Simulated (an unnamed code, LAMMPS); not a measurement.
# Settings and their price: glassy 96B2O3-4CaO (mol %) (117 atoms)

Density of this cell: 2.01 g/cm³. The cell holds 117 atoms: 46 B, 1 Ca and 70 O. Cell: a = 11.108 Å, b = 11.108 Å, c = 11.108 Å, α = 90.0°, β = 90.0°, γ = 90.0°. 117 atoms (46 B, 1 Ca, 70 O) placed at random at 1.97 g/cm³, melted at 3000 K for 20 ps at fixed volume with the Buckingham and Coulomb pair potential of Guillot and Sator (Geochim. Cosmochim. Acta 71, 1249 (2007)) with the boron terms of Wang et al. (J. Non-Cryst. Solids 498, 294 (2018)). Quenched from 3000 K to 300 K at 100 K/ps and fixed volume, held 10 ps at zero pressure, then minimised at fixed cell.

Geometry: as built.

Reference run: Kohn-Sham DFT, PBE, PAW (set soft_2), plane waves (unnamed code), cutoff 420 eV, Γ point, fixed occupations.

* r.m.s. force component: 0.7439 eV/Å
* pressure: -8.951 GPa
* gap (highest filled to lowest empty level): 4.177 eV
* SCF cycles: 9
* time: 26 s on 4 threads of Arm Neoverse V1, shared host

**Question.** The same geometry is run again with each of these changes. How far do the results move, and how long does each run take?
- norm-conserving potentials (1240 eV)
- dispersion D3(BJ)
- k-mesh 2×2×2
- support functions high
- cutoff 300 eV
- functional BLYP
- accuracy = "high"

Each row is set against the plane-wave reference (Kohn-Sham DFT, PBE, PAW (set soft_2), plane waves; r.m.s. force component 0.744 eV/Å). Energies are set beside the reference only for runs with its functional, potentials and electron count. The program adds a Pulay correction for the finite basis to its stress, so pressure follows the cutoff otherwise than in a code without one. Times are for 4 threads of Arm Neoverse V1, shared host. The reference's time includes ELF and grids, which some other runs skip.

```csv
run,"Δ force, r.m.s. (meV/Å)",share of r.m.s. force (%),Δ energy (meV/atom),Δ pressure (GPa),Δ gap (eV),cycles,time,host memory (GiB)
reference,-,-,-,-,-,9,26 s,1.7
norm-conserving potentials (1240 eV),12.6,1.70,-,-0.108,-0.004,12,2.1 min,6.5
dispersion D3(BJ),8.40,1.13,-,-1.24,0,9,24 s,1.8
k-mesh 2×2×2,2.71,0.365,-0.0126,-0.0039,-0.0051,9,4 min,10
support functions high,0.641,0.0861,-5.28,0.0135,2.0e-4,18,13 min,11
cutoff 300 eV,47.5,6.38,273,1.02,-0.0013,10,17 s,1.2
functional BLYP,27.7,3.73,-,1.52,0.0354,10,27 s,1.8
accuracy = "high",0.009,0.0012,0,0,0,12,29 s,2.0
```

Among the changes of functional, dispersion, potentials or spin set against this reference, functional BLYP moves the forces most, by 28 meV/Å r.m.s. (3.7 %). Among numerical settings the force difference runs from 0.009 meV/Å (accuracy = "high") to 47 meV/Å (cutoff 300 eV). At 117 atoms the run with support functions high takes roughly 31 times the time of plane waves (whose run also made extra analyses, so the like-for-like ratio is larger), in 18 SCF cycles against 9. In energy the support functions at preset levels lie below plane waves at 420 eV. Their grid holds more waves than that cutoff, so part of the difference is likely the reference's own basis error. 

[Logs are printed without paths, hosts, clocks, repeated set-up lines and the standing remarks that a program may print on its own settings, such as how far it seeks lower states.]

[Hosts, paths, dates, database ids (printed as entryN), source tags and the programs' standing remarks are cut or masked in the printed files.]
